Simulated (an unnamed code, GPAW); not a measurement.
# RbS3Br (model structure): optical spectrum from first principles, part 2 of 3

Wanted: where RbS3Br (model structure) starts to absorb, how strongly, and its refractive index. The structure is a model built here, which may or may not match a known phase. It was built so: All Cl replaced by Br and O replaced by S in the R3m structure of RbClO3. The cell is first relaxed with the unnamed code.

GPAW 26.7.0; DFT, PBE, plane-wave PAW (GPAW data sets), scalar-relativistic, RPA, optical limit.

So far: The starting structure; Relaxation.

## 3. Ground state

The self-consistent density comes first; it also tells whether there is a gap, which decides the occupations and the need for a Drude term.

This step: DFT, PBE, plane-wave PAW (GPAW data sets), scalar-relativistic, ground state (GPAW 26.7.0).

Contents of gs.py:

```python
from ase import Atoms
from ase.dft.bandgap import bandgap
from gpaw import GPAW, PW, FermiDirac

atoms = Atoms(['Rb', 'Br', 'S', 'S', 'S'],
              cell=[[3.787218155292, 2.186551421421, 3.537795327110],
                    [-3.787218155292, 2.186551421421, 3.537795327110],
                    [0.000000000000, -4.373102842892, 3.537795327079]],
              scaled_positions=[[0.051516545600, 0.051516545600, 0.051516545600],
                                [0.367106086600, 0.367106086600, 0.367106086600],
                                [0.934831686500, 0.653822840600, 0.653822840600],
                                [0.653822840600, 0.653822840600, 0.934831686500],
                                [0.653822840600, 0.934831686500, 0.653822840600]],
              pbc=[True, True, True])
atoms.calc = GPAW(mode=PW(450), xc='PBE', kpts={'size': (4, 4, 4), 'gamma': True},
                  occupations=FermiDirac(0.05), maxiter=150, txt='gs.txt')
print('energy (eV)', atoms.get_potential_energy())
print('Fermi level (eV)', atoms.calc.get_fermi_level())
print('valence electrons', atoms.calc.get_number_of_electrons())
print('gap (eV)', bandgap(atoms.calc, output=None)[0])
print('direct gap (eV)', bandgap(atoms.calc, direct=True, output=None)[0])
atoms.calc.write('gs.gpw')
```

Run with:

```bash
OMP_NUM_THREADS=1 python gs.py
```

Numbers of over 12 decimals in the logs are rounded to 6 here.

What it wrote:

```text
__  _  _
 | _ |_)|_||  |
 |__||  | ||/\| - 26.7.0

Versions:
  Python: 3.12.14
  ASE:    3.29.0
  Numpy:  2.5.5
  Scipy:  1.18.1
  Libxc:  7.0.0

Input parameters:
  mode=PW(ecut=450.000000),
  kpts=MonkhorstPack(size=(4, 4, 4), gamma=True),
  maxiter=150,
  occupations=Occupations(name='fermi-dirac', width=0.05, fixmagmom=False),
  xc=XC(name='PBE')

Diagonalizing LCAO Hamiltonian
Converting LCAO to pw mode

         S    S
          S

           Br

           Rb

Atoms  # Å, Bohr magnetons
|   | symbol |         x |         y |        z |    initial magnetic moments |
| 0 |     Rb | -0.000000 | -0.000000 | 0.546765 | ( 0.0000,  0.0000,  0.0000) |
| 1 |     Br |  0.000000 | -0.000000 | 3.896239 | ( 0.0000,  0.0000,  0.0000) |
| 2 |      S |  1.064242 |  0.614440 | 7.933426 | ( 0.0000,  0.0000,  0.0000) |
| 3 |      S | -0.000000 | -1.228881 | 7.933426 | ( 0.0000,  0.0000,  0.0000) |
| 4 |      S | -1.064242 |  0.614440 | 7.933426 | ( 0.0000,  0.0000,  0.0000) |

Unit cell  # Å
| periodic |         x |         y |        z |  lengths |    angles |
|      yes |  3.787218 |  2.186551 | 3.537795 | 5.624947 | 84.642940 |
|      yes | -3.787218 |  2.186551 | 3.537795 | 5.624947 | 84.642940 |
|      yes |  0.000000 | -4.373103 | 3.537795 | 5.624947 | 84.642940 |

Number of symmetries: 6
Symmetry operations  # r_c * U_cc + t_c -> r_c
|   | kind |            matrix            |
| 0 |  E   |  1, 0, 0,  0, 1, 0,  0, 0, 1 |
| 1 |  σ   |  1, 0, 0,  0, 0, 1,  0, 1, 0 |
| 2 |  σ   |  0, 1, 0,  1, 0, 0,  0, 0, 1 |
| 3 |  C3  |  0, 1, 0,  0, 0, 1,  1, 0, 0 |
| 4 |  C3  |  0, 0, 1,  1, 0, 0,  0, 1, 0 |
| 5 |  σ   |  0, 0, 1,  0, 1, 0,  1, 0, 0 |

BZ-sampling:
  Number of BZ points: 64
  Number of IBZ points: 13

  Monkhorst-Pack size: [4, 4, 4]
  Monkhorst-Pack shift: [0.125, 0.125, 0.125]

K-points  # in reciprocal-cell coordinates
|     |                                coordinates |     weight |
|   0 | (  0.00000000,   0.00000000,   0.00000000) | 0.01562500 |
|   1 | (  0.25000000,   0.00000000,  -0.25000000) | 0.09375000 |
|   2 | (  0.25000000,   0.00000000,   0.00000000) | 0.09375000 |
|   3 | (  0.25000000,   0.25000000,  -0.25000000) | 0.09375000 |
|   4 | (  0.25000000,   0.25000000,   0.00000000) | 0.09375000 |
|   5 | (  0.25000000,   0.25000000,   0.25000000) | 0.03125000 |
|   6 | (  0.50000000,   0.00000000,   0.00000000) | 0.04687500 |
|   7 | (  0.50000000,   0.25000000,  -0.25000000) | 0.09375000 |
|   8 | (  0.50000000,   0.25000000,   0.00000000) | 0.18750000 |
|   9 | (  0.50000000,   0.25000000,   0.25000000) | 0.09375000 |
| ... |                                            |            |
|  12 | (  0.50000000,   0.50000000,   0.50000000) | 0.01562500 |

Plane wave coefficients: 3823
Cutoff: 450.000000 eV

Spin-components: 1 (collinear spins)
Bands:           21
Projectors:      25
Spin-degeneracy: 2
Datatype:        complex128

Parallelization:
  kpt:    1
  domain: 1
  band:   1

Density:
  Valence electrons: 34.0
  Components: 1
  Grid points: [28 28 28]
  Charge: 0.0  # |e|

Potential:
  Grid points: [28 28 28]

species:
  Rb:
    name:    Rubidium
    id:
    Z:       37.0
    valence: 9
    core:    28
    charge:  0.0  # [|e|]
    compensation charges:
      type: gauss
      rc: 0.38  # [Å]
      lmax: 2
    cutoffs:
      filter: 2.43  # [Å]
      core: 1.99  # [Å]
    projectors
    | kind |    occ | energy [eV] | rcut [Å] |
    |   4s |  2.000 |     -31.879 |    1.376 |
    |   5s |  1.000 |      -2.231 |    1.376 |
    |   4p |  6.000 |     -15.966 |    1.270 |
    |    p |        |      11.245 |    1.270 |
    |    d |        |       0.000 |    1.217 |

    Using partial waves for Rb as LCAO basis

  Br:
    name:    Bromine
    id:
    Z:       35.0
    valence: 7
    core:    28
    charge:  0.0  # [|e|]
    compensation charges:
      type: gauss
      rc: 0.35  # [Å]
      lmax: 2
    cutoffs:
      filter: 1.98  # [Å]
      core: 2.38  # [Å]
    projectors
    | kind |    occ | energy [eV] | rcut [Å] |
    |   4s |  2.000 |     -20.121 |    1.111 |
    |   4p |  5.000 |      -7.861 |    1.111 |
    |    s |        |       7.091 |    1.111 |
    |    p |        |      19.351 |    1.111 |
    |    d |        |       0.000 |    1.111 |

    Using partial waves for Br as LCAO basis

  S:
    name:    Sulfur
    id:
    Z:       16.0
    valence: 6
    core:    10
    charge:  0.0  # [|e|]
    compensation charges:
      type: gauss
      rc: 0.24  # [Å]
      lmax: 2
    cutoffs:
      filter: 1.77  # [Å]
      core: 1.66  # [Å]
    projectors
    | kind |    occ | energy [eV] | rcut [Å] |
    |   3s |  2.000 |     -17.254 |    0.974 |
    |   3p |  4.000 |      -7.008 |    0.979 |
    |    s |        |       9.957 |    0.974 |
    |    p |        |      20.203 |    0.979 |
    |    d |        |       0.000 |    0.900 |

    Using partial waves for S as LCAO basis

Reference energy: -184578.459845  # eV

eigensolver:
  PPCG
  Converge bands: occupied
  niter=2

density mixing:
  MSR1-Mixer
  Pratt-step length: 0.05
  Maximum mixing coefficient: 0.75
  Old densities: 10
  SVD Regularization: 0.005
  Good broyden scale: 1.0
  Trust region scale: 1.0
  Backstep threshold: 4.0
  History deletion threshold: 6.0
  Fourier metric: weight=20.0, sigma=0.015

occupation numbers:
  Fermi-Dirac:
    width: 0.0500  # eV

poisson solver:
  ecut: 3600.000000  # eV

xc functional:
  name: PBE with 2 nearest neighbor stencil

convergence criteria:
- Maximum [total energy] change in last 3 cyles: 0.0005 eV / valence electron
- Maximum integral of absolute [dens]ity change: 0.0001 electrons / valence electron
- Maximum integral of absolute [eigenst]ate change: 4e-08 eV^2 / valence electron
maximum number of iterations: 150

SCF iterations
|iter     |      energy | eigst |  dens |
|iter:   1||  -16.957200 | -0.09 |       |
|iter:   2||  -16.877648 | -1.76 | -1.08 |
|iter:   3||  -16.322612 | -1.72 | -1.11 |
|iter:   4||  -16.312314 | -2.75 | -1.67 |
|iter:   5||  -16.311966c| -3.80 | -2.09 |
|iter:   6||  -16.312056c| -4.87 | -2.61 |
|iter:   7||  -16.312059c| -6.18 | -3.49 |
|iter:   8||  -16.312060c| -7.24 | -4.01c|
|iter:   9||  -16.312060c| -7.45c| -4.54c|

Converged in 9 steps
Energy contributions relative to reference atoms: (reference = -184578.459845)

Energy contributions:
  Kinetic:          16.639605
  Coulomb:         -16.332245
  Zero:              0.163079
  External:          0.000000
  Xc:              -16.782498
  Entropy:          -0.000000
  Spinorbit:         0.000000
  ----------------------------
  Free energy:     -16.312060
  Extrapolated:    -16.312060

dipole moment: (-0.000000, 0.000000, -7.591311)  # |e|*Ang

Fermi level: 1.812
Eigenvalues  # (at kpt = [0.000, 0.000, 0.000])
| band index |      eig [eV] | occ [0-2] |
|          0 |       -25.072 |     2.000 |
|        ... |               |           |
|          9 |        -2.992 |     2.000 |
|         10 |        -2.992 |     2.000 |
|         11 |        -2.690 |     2.000 |
|         12 |         0.166 |     2.000 |
|         13 |         0.166 |     2.000 |
|         14 |         0.250 |     2.000 |
|         15 |         0.539 |     2.000 |
|         16 |         0.539 |     2.000 |
|         17 |         2.615 |     0.000 |
|         18 |         4.012 |     0.000 |
|         19 |         4.012 |     0.000 |
|         20 |         5.170 |     0.000 |

Gap: 1.545 eV
Transition (v -> c):
  (s=0, k=12, n=16, [0.50, 0.50, 0.50]) -> (s=0, k=6, n=17, [0.50, 0.00, 0.00])
Direct/indirect transitions are different
Direct gap: 1.638 eV
Transition at: (s=0, k=6, n=16, [0.50, 0.00, 0.00])

--- standard output ---
energy (eV) -16.312060
Fermi level (eV) 1.812373
valence electrons 34.0
gap (eV) 1.544516
direct gap (eV) 1.637989
```

Read-outs, printed or worked out from the files:

| Quantity | Value |
| --- | --- |
| energy | -16.31 eV |
| Fermi energy | 1.812 eV |
| gap on the k-mesh | 1.545 eV |
| direct gap on the mesh | 1.638 eV |
| electrons | 34 |

There is a gap, 1.54 eV on this mesh (points off the mesh can give less), so no carriers' term is needed.

## 4. Bands for the response

The response needs many more empty bands than the density does.

This step: DFT, PBE, plane-wave PAW (GPAW data sets), scalar-relativistic, bands at fixed density (GPAW 26.7.0).

Contents of nscf.py:

```python
from ase.dft.bandgap import bandgap
from gpaw import GPAW, FermiDirac

calc = GPAW('gs.gpw').fixed_density(kpts={'size': (6, 6, 6), 'gamma': True}, nbands=79, convergence={'bands': 73},
                                    occupations=FermiDirac(0.001), txt='nscf.txt')
print('gap (eV)', bandgap(calc, output=None)[0])
print('direct gap (eV)', bandgap(calc, direct=True, output=None)[0])
print('top band over the Fermi level (eV)', min(calc.get_eigenvalues(kpt=k)[72] for k in range(len(calc.get_ibz_k_points()))) - calc.get_fermi_level())
calc.write('full.gpw', mode='all')
```

Run with:

```bash
OMP_NUM_THREADS=1 python nscf.py
```

What it wrote:

```text
Diagonalizing LCAO Hamiltonian
Converting LCAO to pw mode
convergence criteria:
- Maximum integral of absolute [eigenst]ate change: 4e-08 eV^2 / valence electron
maximum number of iterations: 150

SCF iterations
|iter     |      energy | eigst |  dens |
|iter:   1||             | +3.63 |       |
|iter:   2||             | +2.40 |       |
|iter:   3||             | +1.42 |       |
|iter:   4||             | +0.48 |       |
|iter:   5||             | -0.22 |       |
|iter:   6||             | -0.82 |       |
|iter:   7||             | -1.41 |       |
|iter:   8||             | -1.89 |       |
|iter:   9||             | -2.40 |       |
|iter:  10||             | -2.88 |       |
|iter:  11||             | -3.39 |       |
|iter:  12||             | -3.89 |       |
|iter:  13||             | -4.39 |       |
|iter:  14||             | -4.88 |       |
|iter:  15||             | -5.36 |       |
|iter:  16||             | -5.82 |       |
|iter:  17||             | -6.26 |       |
|iter:  18||             | -6.65 |       |
|iter:  19||             | -7.04 |       |
|iter:  20||             | -7.41c|       |
SCF steps: 20
  __  _  _
 | _ |_)|_||  |
 |__||  | ||/\| - 26.7.0

Versions:
  Python: 3.12.14
  ASE:    3.29.0
  Numpy:  2.5.5
  Scipy:  1.18.1
  Libxc:  7.0.0

Input parameters:
  mode=PW(ecut=450.000000),
  convergence={'bands': 73},
  gpts=array([28, 28, 28]),
  kpts=MonkhorstPack(size=(6, 6, 6), gamma=True),
  maxiter=150,
  nbands=79,
  occupations=Occupations(name='fermi-dirac', width=0.001, fixmagmom=False),
  parallel={},
  xc=XC(name='PBE')

--- standard output ---
gap (eV) 1.544516
direct gap (eV) 1.637989
top band over the Fermi level (eV) 22.843894
```

(Continued in part 3 of 3.)

[Machine, clock and banner lines and Python warnings are left out of the logs.]

[Logs are printed without paths, hosts, clocks, repeated set-up lines and the standing remarks that a program may print on its own settings, such as how far it seeks lower states.]

[Hosts, paths, dates, database ids (printed as entryN), source tags and the programs' standing remarks are cut or masked in the printed files.]
